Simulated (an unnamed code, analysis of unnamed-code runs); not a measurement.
# V_Mg in MgB2C2 (Pnnm), charge 0, part 2 of 2

One charge state (0) of a vacancy in MgB2C2 (Pnnm), run in a cell of 60 host atoms with 1 Mg taken out.

unnamed code; plane-wave PAW DFT, PBEsol; relaxation and single points of a defect supercell.

So far: The structure; Geometry, PBEsol.

## Step 3: Single point

Level of this step: plane-wave PAW DFT, PBEsol; single point of a neutral defect supercell on the structure relaxed with PBEsol; PAW set soft_1 (unnamed code).

This run also reports how far each state near the gap is spread, and the spin density at the nuclei.

Contents of q0_M2.point/input.yaml:

```yaml
crystal:
  checkpoint: "../q0_M2.relax_smeared.run"
  host: checkpoint
basis:
  ecutwfc: 420
  xc_grid: 2
hamiltonian:
  xc: pbesol
  pseudopotentials: { kind: paw, paw: { folder: soft_1 }, xc_functional: pbe }
kpoints:
  mp_grid: { grid: [1, 1, 1] }
magnetization:
  spin_polarized: true
  initial_magnetization: 2
  spin_locking: { lock_magnetization: hard }
scf:
  occupations: { method: fermi_dirac, width: 0.01 }
  max_iter: 100
output:
  forces: true
  eigenvalues: true
  charged_corrections:
    epsilon: [10.49, 6.47, 9.36]
    static_epsilon: [15.97, 10.3, 13.23]
    defect_position: [0.5, 0.5, 0.666667]
  eigenstates: { localisation: true }
  populations: true
  efg: {}
  band_densities: [{ bands: [v1, v1] }, { bands: [c1, c1] }]
  write_density: true
  write_potential: true
  volumetric_format: npy
checkpoint:
  read: "../q0_M2.relax_smeared.run"
  write: "../q0_M2.point.run"
  compress: false
  write_wavefunctions: false
  write_every: 100000
```

Run with:

```sh
$ dft run input.yaml --threads 4 --pin off --max-ram 7536MiB --backend cpu --events-out ev --progress --plain --runs-dir out
```

Numbers of over 12 decimals in the logs are rounded to 6 here.

The log of the run:

```text
[...]
crystal.checkpoint: the structure is that of <dir>, a `relax` run, at its step 10: its result, under pbesol at a charge of 0 e; 59 atoms read, 0 with a starting moment; crystal.structure_sha256 for this input is
[...]
Crystal: 59 atoms, lattice volume = 549.435 Å³
Basis set: ecut = 420 eV, 10723 PW (Γ), exchange–correlation on 120×120×120 points (8 copies of the dense FFT grid, shifted against one another)
Bands: 199, of which v1, the nominal top of the filled ones, is band 139 counted from 1 (138 counted from 0)
Symmetry: 1 space group operations
[...]
k-points: 1
[...]
Starting moments: Σ|m| = 2 μB on 59 of 59 sites; this step starts from the density that it was given
[...]
SCF iter   1: F=—  HF=-30623.504660 eV  |F-HF|=—  |Δ(HF+E_count)|=         —  Δρ=1.58e-6 (↑1.55e-6 ↓1.58e-6)  dr2=4.49e-8  dr2_m=2.91e-10  M=2.000 μB ∫|m|=2.173 μB  β_m=0.30  ethr=5.11e-11  ⟨swp⟩=4.5  Hψ=958  notcnv=0
[...]
SCF iter   2: F=-30623.504660 eV  HF=-30623.504660 eV  |F-HF|=7.49e-10  |Δ(HF+E_count)|=  9.64e-10  Δρ=1.16e-6 (↑1.16e-6 ↓1.16e-6)  dr2=2.28e-8  dr2_m=1.38e-10  M=2.000 μB ∫|m|=2.173 μB  ethr=1.62e-11  ⟨swp⟩=7.0  Hψ=1679  notcnv=0
SCF 1 converged in 2 iterations: F = -30623.504660 eV  dr2 = 2.28e-8
[...]
SCF converged after 2 iterations
Magnetization: 2.0000 μB (140.0000 up, 138.0000 down)
Absolute magnetization: 2.1748 μB (∫|ρ↑−ρ↓|, with the PAW one-centre terms)
[...]
Per-site moments (μB) at R_I (Å): [(-0.000557296, 0.957739), (-0.000315423, 0.954845), (-0.000190055, 0.951147), [... 56 left out ...]
Free energy (F): -30623.504660 eV
[...]
Internal energy: -30623.504657 eV  (E = F + TS)
E sigma→0 (E₀):  -30623.504658 eV
Entropy (-TS):   -0.000003 eV (-0.000 meV/atom)
Fermi energy:    7.564542 (↑ 8.486424, ↓ 7.295728) eV
[...]
--- Forces (eV/Å), atoms counted from 1 ---
  atom   1  Mg     0.00095292     0.00061648    -0.00001422
  atom   2  Mg    -0.00023173    -0.00079657    -0.00034784
  [... 22 atoms left out ...]
  atom  25  B      0.00180282     0.00092415     0.00189383
  [... 2 atoms left out ...]
  atom  28  B     -0.00004398    -0.00020574     0.00150477
  [... 5 atoms left out ...]
  atom  34  C      0.00002329    -0.00025889     0.00163195
  atom  35  C     -0.00070684     0.00028958     0.00029096
  [... 11 atoms left out ...]
  atom  47  B      0.00005743    -0.00034252    -0.00096484
  atom  48  B      0.00336114    -0.00015734    -0.00004203
  [... 2 atoms left out ...]
  atom  51  B      0.00255761    -0.00096186     0.00056770
  [... 1 atom left out ...]
  atom  53  C     -0.00067756     0.00029679    -0.00156850
  atom  54  C     -0.00047715     0.00071754    -0.00078492
  [... 1 atom left out ...]
  atom  56  C     -0.00023094    -0.00011862    -0.00088878
  [... 3 atoms left out ...]
  max |Σ_I F_I| component: 5.07e-5 eV/Å
--- PAW observables at the nuclei: V_zz in 10²¹ V/m², potentials from the cell's mean, atoms counted from 1 ---
  [... 48 lines on atoms farther from the defect left out ...]
  atom  25  B  V_zz =    +3.052360   η = 0.2259   by run symmetry: allowed
            electrostatic potential = -324.846298 V   contact ρ = 482.529106 e/Å³   contact ρ_s (e/Å³): all electrons -0.026351, valence -0.012780
  [... 4 lines on atoms farther from the defect left out ...]
  atom  28  B  V_zz =    +2.882056   η = 0.2095   by run symmetry: allowed
[...]
atom  34  C  V_zz =    +2.257325   η = 0.3768   by run symmetry: allowed
[...]
atom  35  C  V_zz =    +2.795926   η = 0.4925   by run symmetry: allowed
[...]
atom  47  B  V_zz =    +2.881880   η = 0.2097   by run symmetry: allowed
[...]
atom  48  B  V_zz =    +3.036682   η = 0.0790   by run symmetry: allowed
[...]
atom  51  B  V_zz =    +3.182838   η = 0.4688   by run symmetry: allowed
[...]
atom  53  C  V_zz =    +2.257340   η = 0.3770   by run symmetry: allowed
[...]
atom  54  C  V_zz =    +2.796020   η = 0.4924   by run symmetry: allowed
[...]
atom  56  C  V_zz =    +2.628148   η = 0.5793   by run symmetry: allowed
[...]
--- Band table (eV) ---
[...]
--- Löwdin populations: 59 sites ---
  site symbol       q [e]    m [muB]
     0     Mg      8.3230    -0.0016
     1     Mg      8.3151    -0.0014
  [... 22 atoms left out ...]
    24      B      3.0840     0.0089
  [... 2 atoms left out ...]
    27      B      3.0648     0.0265
  [... 5 atoms left out ...]
    33      C      4.5154     0.0958
    34      C      4.5247     0.0628
  [... 11 atoms left out ...]
    46      B      3.0649     0.0265
    47      B      3.0164     0.0358
  [... 2 atoms left out ...]
    50      B      3.0326     0.0018
  [... 1 atom left out ...]
    52      C      4.5154     0.0958
    53      C      4.5247     0.0628
  [... 1 atom left out ...]
    55      C      4.5300     0.0550
  [... 3 atoms left out ...]
  spilling = 0.005198 (of n_electrons = 278.000000)
--- Band densities, each state counted as filled ---
  window                                       electrons  max residual (eV)  cut levels
  bands: [v1, v1]                    1.000000 + 1.000000             1.1e-5           0
  bands: [c1, c1]                    1.000000 + 1.000000             9.2e-6           0
```

Wall time 10 s (4 threads of Arm Neoverse V1, shared host); peak memory 0.87 GiB.

From eigenstates.tsv, first k-point; energies on the run's zero. The participation number counts the atoms that a state is spread over, of 59; bands count from 0.

| spin | band | energy (eV) | occupation | participation | largest share on | share |
| --- | --- | --- | --- | --- | --- | --- |
| down | 132 | 6.633 | 1.00 | 32.6 | C14 | 0.09 |
| down | 133 | 6.717 | 1.00 | 23.5 | C53 | 0.09 |
| down | 134 | 6.855 | 1.00 | 23.7 | C54 | 0.09 |
| down | 135 | 6.882 | 1.00 | 26.8 | C56 | 0.10 |
| down | 136 | 6.960 | 1.00 | 38.1 | C57 | 0.05 |
| down | 137 | 7.182 | 1.00 | 24.4 | C56 | 0.06 |
| down | 138 | 7.410 | 0.00 | 24.0 | C59 | 0.06 |
| down | 139 | 7.847 | 0.00 | 41.7 | C35 | 0.04 |
| down | 140 | 9.270 | 0.00 | 32.6 | B27 | 0.05 |
| down | 141 | 9.361 | 0.00 | 29.5 | B7 | 0.08 |
| down | 142 | 9.579 | 0.00 | 32.5 | B49 | 0.07 |
| up | 134 | 6.817 | 1.00 | 23.3 | C54 | 0.10 |
| up | 135 | 6.828 | 1.00 | 27.7 | C59 | 0.10 |
| up | 136 | 6.887 | 1.00 | 34.2 | C56 | 0.08 |
| up | 137 | 7.126 | 1.00 | 40.6 | C56 | 0.04 |
| up | 138 | 7.212 | 1.00 | 40.2 | C59 | 0.04 |
| up | 139 | 7.719 | 1.00 | 41.4 | C35 | 0.04 |
| up | 140 | 9.253 | 0.00 | 32.5 | B27 | 0.05 |
| up | 141 | 9.337 | 0.00 | 29.2 | B7 | 0.08 |
| up | 142 | 9.545 | 0.00 | 31.2 | B49 | 0.07 |
| up | 143 | 10.127 | 0.00 | 29.4 | B26 | 0.06 |
| up | 144 | 10.176 | 0.00 | 29.7 | B6 | 0.08 |

Under PBEsol at the zone centre alone, the highest filled state is spin up, spread over 41 of 59 atoms, and the lowest empty one, 0.31 eV below it, is spin down, spread over 24 of 59 atoms.

Valence electrons by atom (Löwdin), nearest atoms first, with the excess over far atoms of the same element, which can also hold differences between inequivalent host sites (the log counts sites from 0):

| atom | distance from the centre (Å) | electrons | excess |
| --- | --- | --- | --- |
| B51 | 2.33 | 3.033 | -0.127 |
| C34 | 2.35 | 4.515 | -0.077 |
| C35 | 2.35 | 4.525 | -0.067 |
| C53 | 2.36 | 4.515 | -0.077 |
| C54 | 2.36 | 4.525 | -0.067 |
| B48 | 2.36 | 3.016 | -0.143 |
| B28 | 2.42 | 3.065 | -0.095 |
| B25 | 2.42 | 3.084 | -0.076 |

The largest moments in the atoms' spheres: C59 0.06, C20 0.05, C40 0.05, C53 0.05, C34 0.05, C14 0.05 μB.

Isotropic hyperfine couplings from the contact spin densities (Fermi contact term with core polarisation, no dipolar part), the largest:

| atom | isotope | distance from the centre (Å) | contact spin density (e/Å³) | A (MHz) |
| --- | --- | --- | --- | --- |
| B28 | 11B | 2.42 | -0.0459 | -4.9 |
| B47 | 11B | 2.43 | -0.0459 | -4.9 |
| B48 | 11B | 2.36 | -0.0442 | -4.7 |
| B49 | 11B | 3.32 | -0.0432 | -4.6 |
| B8 | 11B | 4.60 | -0.0431 | -4.6 |
| B9 | 11B | 3.67 | -0.0394 | -4.2 |
| B29 | 11B | 3.66 | -0.0394 | -4.2 |
| B10 | 11B | 4.32 | -0.0392 | -4.2 |
| B30 | 11B | 4.31 | -0.0392 | -4.2 |
| B27 | 11B | 4.68 | -0.0368 | -3.9 |

Spin density in the ab plane at fractional z = 0.667, through the centre, with atoms of Mg and B and C within 0.45 Å of it.

Ten even steps from '0' (-0.002 e/Å³) to '9' (0.059 e/Å³), each cell a mean:
```
000001256200001122751000
000000024300000000231000
000000002200000000010000
000000001200000000000000
000000000011000000000000
110000000001000000000000
010000000000000000000000
001000000000000000000000
013200000000000000000000
014520000000000000000000
014871100000000013311000
012574520000000013664100
001222641000000001367310
000000321000000000014310
000000010000000000001210
000000000000000000000110
000000000000000000000000
000000000000100000000000
000000000000100000000000
000000000000001100000000
000000000000002310000000
000000000000013641000000
000012200000013893110000
000013542100002585631000
```
Columns run along a (8.5 Å), rows up along b (8.5 Å). Atoms in or near the plane, at fractional coordinates: Mg at (0.00, 0.00), B at (0.43, 0.80), B at (0.93, 0.31), B at (0.07, 0.70), B at (0.57, 0.21), C at (0.21, 0.50), C at (0.72, 0.01), C at (0.29, 0.99), C at (0.79, 0.50).

Electrostatic potential energy in the ab plane at fractional z = 0.667, through the centre, with atoms of Mg and B and C within 0.45 Å of it. With pseudopotentials it is smooth inside the atoms' cores, unlike the true potential.

Values in eV, 13 rows by 16 columns, each cell a mean:
```
-42 -21   5   1 -30 -31   2   7   7   8   4 -20 -20   5   4 -23
  0   2   7  10   7  -3 -15  -5   7   9  11  10   9  10   9   6
 -2   0   8  11  11   1 -30 -31  -4  10  12  12  12  12  11   7
-25 -31  -8  10  12  10   0 -11   1  10  12  12  12  12  11   5
 -5 -22 -13   7  12  13  12  11  11  11  11  10  11  11  10   8
  7   5 -14 -23   1  12  13  13  13  12  10  -3 -19  -1   9   8
  7   7 -11 -44 -27   8  13  13  13  13  12  -4 -42 -36   2   7
  8   9   9  -1  -2   8  12  12  13  13  13  11  -1 -13  -5   4
  3  10  11  12  12  12  11  10   8   9  12  12  11  -4 -30 -24
 -3   9  12  12  12  12  11   3 -20 -19   3  11  11   6 -16 -27
  6  10  11  12  12  12  11   6 -17 -32 -13   8  11  10   6   4
 -2   7   9   6   5   9  10   8   5  -2  -6  -4   8   8   1 -11
-43  -9   6 -12 -38 -17   7   7   7   7 -17 -44 -22   6  -8 -45
```
Columns run along a (8.5 Å; values clipped at the 3rd and 97th percentile), rows up along b (8.5 Å). Atoms in or near the plane, at fractional coordinates: Mg at (0.00, 0.00), B at (0.43, 0.80), B at (0.93, 0.31), B at (0.07, 0.70), B at (0.57, 0.21), C at (0.21, 0.50), C at (0.72, 0.01), C at (0.29, 0.99), C at (0.79, 0.50).

Valence density in the ab plane at fractional z = 0.667, through the centre, with atoms of Mg and B and C within 0.45 Å of it. It is the smooth field of the valence electrons, not physical close to the nuclei.

Ten steps, logarithmic in the rise over the least value, from '_' (0 e/Å³) to '@' (23 e/Å³), each cell a mean:
```
@@##--....--======--....____..::--====--::..::##
++==..__..::--====--::..______..::----::......::
....______..::------::....______............__..
....________....::--::::..____________________..
::::..________....::::::::..________________....
::::::..________....::::::..________________....
::::::::..________..::::::..__________________..
::::::::::..________........__________________..
..::------..____________________........________
..::----==--..________________..::::::::....____
....::--====--..______________..::--==--::....__
__..::--======::..______________::--====--::....
__....::--====--..______________..::======--::..
..__....::----::..________________..--====--::..
..______....::....__________________..::------::
..____________________......__________..::--::::
::..________________....::::..________....::::::
::..________________..::::::::..________..::::::
::..__________________..::::::....________..::::
....__________________..::::::::::..________....
....____......__________..::------::..________..
::____..::::::::..______....::--==--::..____::--
##--....::--==--::..______..::--====--::....==##
@@##::..::======--::..____..::--======--....++@@
```
Columns run along a (8.5 Å), rows up along b (8.5 Å). Atoms in or near the plane, at fractional coordinates: Mg at (0.00, 0.00), B at (0.43, 0.80), B at (0.93, 0.31), B at (0.07, 0.70), B at (0.57, 0.21), C at (0.21, 0.50), C at (0.72, 0.01), C at (0.29, 0.99), C at (0.79, 0.50).

From the caveats of place-levels on the PBEsol run of this state at the zone centre alone, each cut to its opening words:

- charge 0 (2 μB): its only k-point is the zone centre, where a defect's energies can be off by tenths of an eV or more
- charge 0 (2 μB): its alignment with the host at atomic sites is doubtful: the mean over the far sites moves by +0.0688 eV from their farther parts to their nearer, more than [...]
- charge 0 (2 μB): the far atoms show a dipole or second moment of the defect's charge, for which the correction takes or leaves out 0.134 eV: further moments aren't read, and [...]
- charge 0 (2 μB): its displacements don't fall off away from the defect: farther atoms stand 0.016 Å off the host's places
- charge 0 (2 μB): its moments are held at its close (magnetization.spin_locking), by a field of 0.155 eV a Bohr magneton, and its energy and levels are of the state that this [...]
- charge 0 (2 μB): flagged: stability check not made

## Step 4: Outcome

| Item | Value |
| --- | --- |
| charge | 0 |
| total moment | 2.00 μB, locked in the input |
| energy over the lowest state of this charge, uncorrected | 0.60 eV |
| energy gained in the first finished relaxation of this state as set up | 2.17 eV, from the randomly displaced start |
| largest displacement from the ideal sites | 0.15 Å |
| atoms nearest to the centre | B 2.33, C 2.35, C 2.35, C 2.36, C 2.36, B 2.36, B 2.42 Å |
| highest filled state at the first k-point | spin up, spread over 41 of 59 atoms |
| lowest empty state at the first k-point | 0.31 eV below it, spin down, spread over 24 of 59 atoms |

What this shows: At charge 0 the cell relaxes by 2.17 eV from its start (a figure that depends in part on that start) in its first finished relaxation; after the last one (PBEsol) atoms stand up to 0.15 Å from the ideal sites; at the first k-point the highest filled state is spread over 41 of 59 atoms and the lowest empty one lies 0.31 eV below it. place-levels (PBEsol) holds charge 0 at 0 μB (lowest) and 2 μB (0.73 eV over the lowest), and puts (0/−1) at 0.35 eV above the valence top, with a gap of 1.25 eV. Another run of this charge, with another spin or start, lies 0.60 eV lower under PBEsol at the zone centre alone, so this is not the ground state. The energy fell by 2.170 eV from the randomly displaced start; against the sites as typed, Mg24 ends farthest off, by 0.15 Å, once the mean shift is taken out. Under PBEsol the spin or a carrier reads as spread out; as far as it is, those hyperfine couplings shrink as the cell grows and aren't those of a centre alone. Keep in mind: sampling at the zone centre alone can move energies of charged and open-shell states by tenths of an eV or more in cells of this size; the images are only 8.3 Å apart; PBEsol makes the gap too small and tends to spread out bound carriers.

[Logs are printed without paths, hosts, clocks, repeated set-up lines and the standing remarks that a program may print on its own settings, such as how far it seeks lower states.]

[Hosts, paths, dates, database ids (printed as entryN), source tags and the programs' standing remarks are cut or masked in the printed files.]

[A defect's name tells the site on which it was built; relaxed atoms can leave that site.]

[For some hosts the program warned that the k-mesh of the response run may be too coarse for force constants and the static dielectric constant; such warnings are not shown here.]
